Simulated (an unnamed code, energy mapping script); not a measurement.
# Spin model of CrSe2 monolayer from collinear orders, part 3 of 3

Aim: the exchange couplings of CrSe2 monolayer from the energies of a few collinear orders, and the ordering temperature that they give.

PBE with U = 3.5 eV on Cr d, ortho-atomic projectors; plane waves, U on orthogonalised atomic orbitals unless named otherwise, collinear spin, no spin–orbit coupling.

So far. Step 9 (Run 6 (uncompensated ++−; cell C, 9 atoms)): The run ends ferrimagnetic, 72.32 meV a magnetic atom above the parallel order of its cell (energies taken at zero occupation width, not the printed F). Step 10 (Order 7: parallel, cell D of 12 atoms): The run ends ferromagnetic. For each magnetic atom its energy differs from the parallel run of the first cell by 2.24 meV, an error that one common reference would have brought in.

### Step 11. Compensated ++−− start in cell D (12 atoms)

This order reverses 4 of the 6 neighbours at 3.53 Å, 2 of the 6 neighbours at 6.11 Å and 4 of the 6 neighbours at 7.06 Å, counted for an average magnetic atom.

Contents of input.yaml:

```yaml
crystal:
  lattice:
    - [0.0, 6.110789782, 0.0]
    - [-7.056132252, 12.221579564, 0.0]
    - [0.0, 0.0, 17.853596]
  atoms:
    - { symbol: Cr, position: [0.0, 0.0, 0.5], spin: 3.0 }
    - { symbol: Cr, position: [0.0, 0.25, 0.5], spin: 3.0 }
    - { symbol: Cr, position: [0.0, 0.5, 0.5], spin: -3.0 }
    - { symbol: Cr, position: [0.0, 0.75, 0.5], spin: -3.0 }
    - { symbol: Se, position: [0.333333333, 0.0, 0.420083] }
    - { symbol: Se, position: [0.333333333, 0.25, 0.420083] }
    - { symbol: Se, position: [0.333333333, 0.5, 0.420083] }
    - { symbol: Se, position: [0.333333333, 0.75, 0.420083] }
    - { symbol: Se, position: [0.666666667, 0.75, 0.579917] }
    - { symbol: Se, position: [0.666666667, 0.0, 0.579917] }
    - { symbol: Se, position: [0.666666667, 0.25, 0.579917] }
    - { symbol: Se, position: [0.666666667, 0.5, 0.579917] }
magnetization:
  spin_polarized: true
kpoints:
  mp_grid: { grid: [12, 6, 1] }
hamiltonian:
  xc: pbe
  hubbard:
    sites:
      - { species: Cr, l: d, u_eff: 3.5 }
      - { site: 0, l: d, u_eff: 3.5, starting_ns: [{ spin: up, occupation_matrix: cr1_major }, { spin: down, occupation_matrix: cr1_minor }] }
      - { site: 1, l: d, u_eff: 3.5, starting_ns: [{ spin: up, occupation_matrix: cr1_major }, { spin: down, occupation_matrix: cr1_minor }] }
      - { site: 2, l: d, u_eff: 3.5, starting_ns: [{ spin: up, occupation_matrix: cr1_minor }, { spin: down, occupation_matrix: cr1_major }] }
      - { site: 3, l: d, u_eff: 3.5, starting_ns: [{ spin: up, occupation_matrix: cr1_minor }, { spin: down, occupation_matrix: cr1_major }] }
    projectors: ortho-atomic
    occupation_matrices:
      cr1_major:
        matrix:
          - [0.973, 0.0, 0.0, 0.0, 0.0]
          - [0.0, 0.717, 0.0, 0.0, 0.169]
          - [0.0, 0.0, 0.717, 0.169, 0.0]
          - [0.0, 0.0, 0.169, 0.843, 0.0]
          - [0.0, 0.169, 0.0, 0.0, 0.843]
      cr1_minor:
        matrix:
          - [0.064, 0.0, 0.0, 0.0, 0.0]
          - [0.0, 0.205, 0.0, 0.0, -0.099]
          - [0.0, 0.0, 0.205, -0.099, 0.0]
          - [0.0, 0.0, -0.099, 0.137, 0.0]
          - [0.0, -0.099, 0.0, 0.0, 0.137]
scf:
  occupations: { method: fermi_dirac, width: 0.05 }
output:
  eigenvalues: true
```

Run with:

```sh
dft run input.yaml --threads 4 --pin off --max-ram 8192MiB --backend cpu --events-out ev --progress --plain --runs-dir out
```

Numbers of over 12 decimals in the logs are rounded to 6 here.

Output:

```text
[...]
Crystal: 12 atoms, lattice volume = 769.821 Å³
Basis set: ecut = 420 eV, 15089 PW (Γ)
Bands: 118, of which v1, the nominal top of the filled ones, is band 92 counted from 1 (91 counted from 0)
Symmetry: 4 space group operations
[...]
k-points: 28 of 72
[...]
Starting moments: Σ|m| = 12 μB on 4 of 12 sites
[...]
k-point 1 ↑: bands = [... 88 lower, -1.9177, -1.8702, -1.4739, -1.3985, -0.4630, -0.2150, 1.0396, 1.2277, ... 22 higher]
  k-point 2 ↑: bands = [... 88 lower, -1.7945, -1.6005, -1.2392, -1.1520, -1.0576, -0.5023, 1.1020, 1.2362, ... 22 higher]
  k-point 27 ↓: bands = [... 88 lower, -1.7191, -1.7191, -1.5128, -1.5128, -1.0881, -1.0881, 0.9690, 0.9690, ... 22 higher]
Occupation matrices written to <dir>
[key lines of the parts left out:]
SCF converged after 15 iterations
Magnetization: 0.0000 μB (92.0000 up, 92.0000 down)
Free energy (F): -57258.806848 eV
Fermi energy:    -1.176658 eV
```

It took 67 s on 4 threads of Arm Neoverse V1, shared host; peak memory 5 GiB; 4.4 min of CPU time.

The run ends antiferromagnetic, 85.75 meV a magnetic atom above the parallel order of its cell (energies taken at zero occupation width, not the printed F).

### Step 12. Run 9 (uncompensated +++−; cell D, 12 atoms)

This order reverses 3 of the 6 neighbours at 3.53 Å, 2 of the 6 neighbours at 6.11 Å and 2 of the 6 neighbours at 7.06 Å, counted for an average magnetic atom.

Edit input.yaml of step 11 so:

```diff
@@ -8,3 +8,3 @@
     - { symbol: Cr, position: [0.0, 0.25, 0.5], spin: 3.0 }
-    - { symbol: Cr, position: [0.0, 0.5, 0.5], spin: -3.0 }
+    - { symbol: Cr, position: [0.0, 0.5, 0.5], spin: 3.0 }
     - { symbol: Cr, position: [0.0, 0.75, 0.5], spin: -3.0 }
@@ -29,3 +29,3 @@
       - { site: 1, l: d, u_eff: 3.5, starting_ns: [{ spin: up, occupation_matrix: cr1_major }, { spin: down, occupation_matrix: cr1_minor }] }
-      - { site: 2, l: d, u_eff: 3.5, starting_ns: [{ spin: up, occupation_matrix: cr1_minor }, { spin: down, occupation_matrix: cr1_major }] }
+      - { site: 2, l: d, u_eff: 3.5, starting_ns: [{ spin: up, occupation_matrix: cr1_major }, { spin: down, occupation_matrix: cr1_minor }] }
       - { site: 3, l: d, u_eff: 3.5, starting_ns: [{ spin: up, occupation_matrix: cr1_minor }, { spin: down, occupation_matrix: cr1_major }] }
```

Output:

```text
[...]
Crystal: 12 atoms, lattice volume = 769.821 Å³
Basis set: ecut = 420 eV, 15089 PW (Γ)
Bands: 118, of which v1, the nominal top of the filled ones, is band 92 counted from 1 (91 counted from 0)
Symmetry: 4 space group operations
[...]
k-points: 28 of 72
[...]
Starting moments: Σ|m| = 12 μB on 4 of 12 sites
[...]
k-point 1 ↑: bands = [... 88 lower, -2.1428, -2.0801, -1.9285, -1.7799, -1.7275, -1.3484, -1.1384, -0.2942, ... 22 higher]
  k-point 2 ↑: bands = [... 88 lower, -2.2008, -1.9141, -1.7650, -1.6414, -1.4930, -1.1103, -0.9272, -0.8367, ... 22 higher]
  k-point 27 ↓: bands = [... 88 lower, -1.5976, -1.5620, -1.1606, 0.9976, 1.4784, 2.4740, 2.4796, 2.7566, ... 22 higher]
Occupation matrices written to <dir>
[key lines of the parts left out:]
SCF converged after 22 iterations
Magnetization: 4.4928 μB (94.2464 up, 89.7536 down)
Free energy (F): -57258.888743 eV
Fermi energy:    -1.145134 eV
```

Run time: 2.6 min. Hardware: 4 threads; peak memory 5.2 GiB; 10 min of CPU time.

The run ends ferrimagnetic, 63.59 meV a magnetic atom above the parallel order of its cell (energies taken at zero occupation width, not the printed F).

### Step 13. The fit

Each energy difference is a sum of couplings weighted by the pairs that the order reverses. A few near shells are fitted to the differences by least squares. Energies are those extrapolated to zero occupation width, not the free energies F.

The orders that converged (zero: parallel moments in the same cell):

| order | atoms | energy (meV a magnetic atom) | moments (μB) | moments kept as typed | opposed neighbours at 3.53, 6.11, 7.06 Å |
| --- | --- | --- | --- | --- | --- |
| parallel in cell A | 6 | 0.00 | 2.98 | yes | 0, 0, 0 |
| compensated +− in cell A | 6 | 97.23 | 2.88 | yes | 4, 4, 0 |
| parallel in cell B | 9 | 0.00 | 2.98 | yes | 0, 0, 0 |
| uncompensated ++− in cell B | 9 | 78.92 | 2.85 to 2.94 | yes | 4, 0, 4 |
| parallel in cell C | 9 | 0.00 | 2.98 | yes | 0, 0, 0 |
| uncompensated ++− in cell C | 9 | 72.32 | 2.90 to 2.95 | yes | 2.67, 4, 2.67 |
| parallel in cell D | 12 | 0.00 | 2.98 | yes | 0, 0, 0 |
| compensated ++−− in cell D | 12 | 85.75 | 2.90 | yes | 4, 2, 4 |
| uncompensated +++− in cell D | 12 | 63.59 | 2.83 to 2.96 | yes | 3, 2, 2 |

Fitted to E = −Σ J e·e over ordered pairs of unit vectors (J > 0 favours parallel moments):

```
 pair  distance (Å)  neighbours  J (meV)
Cr–Cr          3.53           6     9.59
Cr–Cr          6.11           6     2.44
Cr–Cr          7.06           6   0.0307
```

Adding the shell at 9.33 Å gives 8.5, 2.5, 0.26 and 0.55 meV.

### Step 14. Outcome

- lowest order tried: parallel
- largest fitted value, Cr–Cr at 3.53 Å: 9.59 meV

Of the orders tried, CrSe2 monolayer prefers parallel moments under PBE+U (3.5 eV). The largest fitted coupling is the Cr–Cr pair at 3.53 Å, ferromagnetic at 9.6 meV, across a ligand at about 90°. With 5 differences for 3 couplings the fit misses by 3.8 meV at most, a small part of the spread. In the fitted orders moments change by up to 5.0 % against the parallel run of the same cell, so the mapping is rough. Every order is gapless on its mesh at this level. In a metal exchange reaches farther, and a short model of fixed moments is less apt; where the compound is in fact an insulator, these couplings come from a wrongly metallic state.

[Logs and program files are shortened in this print: banners, set-up blocks, solver, clock and traceback lines can be left out without a mark of their own.]

[Logs are printed without paths, hosts, clocks, repeated set-up lines and the standing remarks that a program may print on its own settings, such as how far it seeks lower states.]

[Hosts, paths, dates, database ids (printed as entryN), source tags and the programs' standing remarks are cut or masked in the printed files.]

[Where a cell is said to come from a database of computed structures, the database is the Materials Project.]
